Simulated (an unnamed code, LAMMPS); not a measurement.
## Glassy 33Al2O3-67P2O5 (mol %) (57 atoms): a reference run and its variants

Density of this cell: 2.42 g/cm³. The cell holds 57 atoms: 6 Al, 12 P and 39 O. Cell: a = 9.258 Å, b = 9.258 Å, c = 9.258 Å, α = 90.0°, β = 90.0°, γ = 90.0°. 57 atoms (6 Al, 12 P, 39 O) placed at random at 2.5 g/cm³, melted at 4000 K for 10 ps at fixed volume with the Morse and Coulomb pair potential with partial charges (Pedone, Malavasi, Menziani, Cormack and Segre, J. Phys. Chem. B 110, 11780 (2006)). Quenched from 4000 K to 300 K at 60 K/ps and fixed volume, held 10 ps at zero pressure.

Geometry: as in the input.

Reference run: Kohn-Sham DFT, PBE, PAW (set soft_2), plane waves (unnamed code), cutoff 420 eV, Γ point, gaussian smearing of 0.05 eV.

- r.m.s. force component: 1.337 eV/Å
- pressure: 1.985 GPa
- gap (highest filled to lowest empty level): 1.01 eV
- SCF cycles: 10
- time: 7.3 s on 4 threads of Arm Neoverse V2, shared host

Variants, in no order:
A. basis.ecutwfc = "250 eV", crystal.symmetry.detect = false and scf.occupations.width = 0.025
B. functional revPBE
C. cutoff 350 eV
D. support functions medium

**Question.** Rank the variants by how far their forces lie from the reference's, least first.

D, C, B, A.

```
                                                                                       variant  Δ force, r.m.s. (meV/Å)  share of r.m.s. force (%)
                                                                   D. support functions medium                    0.809                     0.0605
                                                                              C. cutoff 350 eV                     7.47                      0.559
                                                                          B. functional revPBE                     50.6                       3.78
A. basis.ecutwfc = "250 eV", crystal.symmetry.detect = false and scf.occupations.width = 0.025                      256                       19.1
```

[Logs are printed without paths, hosts, clocks, repeated set-up lines and the standing remarks that a program may print on its own settings, such as how far it seeks lower states.]

[Hosts, paths, dates, database ids (printed as entryN), source tags and the programs' standing remarks are cut or masked in the printed files.]
